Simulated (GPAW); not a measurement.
Two runs on Cs2O (R-3m).

It takes space group R-3m (No. 166, trigonal). The conventional cell has a = 4.256 Å, b = 4.256 Å, c = 18.990 Å, α = 90.00°, β = 90.00°, γ = 120.00°. Cs has 3 O at 2.86 Å nearest. Nearest to O lie 6 Cs at 2.86 Å. Farther neighbours and most contacts between anions are not listed.

```xyz
3
Lattice="2.1280 1.2286 6.3300 -2.1280 1.2286 6.3300 0.0000 -2.4572 6.3300" Properties=species:S:1:pos:R:3 pbc="T T T"
Cs    0.0000    0.0000    4.8614
Cs    0.0000    0.0000   14.1286
O     0.0000    0.0000    0.0000
```

The cell and positions come from the Crystallography Open Database and are kept as given unless a step says otherwise. Spin-orbit coupling is left out unless a run names it.

The first (GPAW, G0W0 on LDA, PAW, 4×4×4 mesh, 104 bands, screening to 60 eV, Godby-Needs plasmon pole) moved the gap on the mesh from 0.95 eV to 1.63 eV.

What gap does the second give (GPAW, one-shot HSE06 on LDA, PAW, 4×4×4 mesh, static)?

2.66 eV, that is +1.03 eV from the first. A hybrid holds a fixed share of exchange, and no screening is computed.

Wall times in the study that this comes from, which may hold more runs than are used here (GPAW, Cs2O, 3 atoms, cutoff 600 eV), all on 4 MPI ranks of Arm Neoverse V1, shared host:

| run | level | k-mesh | bands | screening cutoff | frequencies | wall time |
| --- | --- | --- | --- | --- | --- | --- |
| SCF | LDA | 6×6×6 | – | – | – | 24 s |
| states at fixed density | LDA | 4×4×4 | 235 | – | – | 3.8 min |
| G0W0 | LDA | 4×4×4 | 104 | 60 eV | plasmon pole | 3 min |
| hybrid levels | HSE06 on LDA | 4×4×4 | – | – | – | 5.8 s |

Each time is that of one step. Some steps read the files of earlier runs, which need not all be listed here.

[Paths, hosts, dates, memory and timing lines, banners, echoed tables and standing remarks are left out of the program output.]

[Logs are printed without paths, hosts, clocks, repeated set-up lines and the standing remarks that a program may print on its own settings, such as how far it seeks lower states.]

[Runs of the session that timed out or met a known fault of the program may be left out.]

[Hosts, paths, dates, database ids (printed as entryN), source tags and the programs' standing remarks are cut or masked in the printed files.]
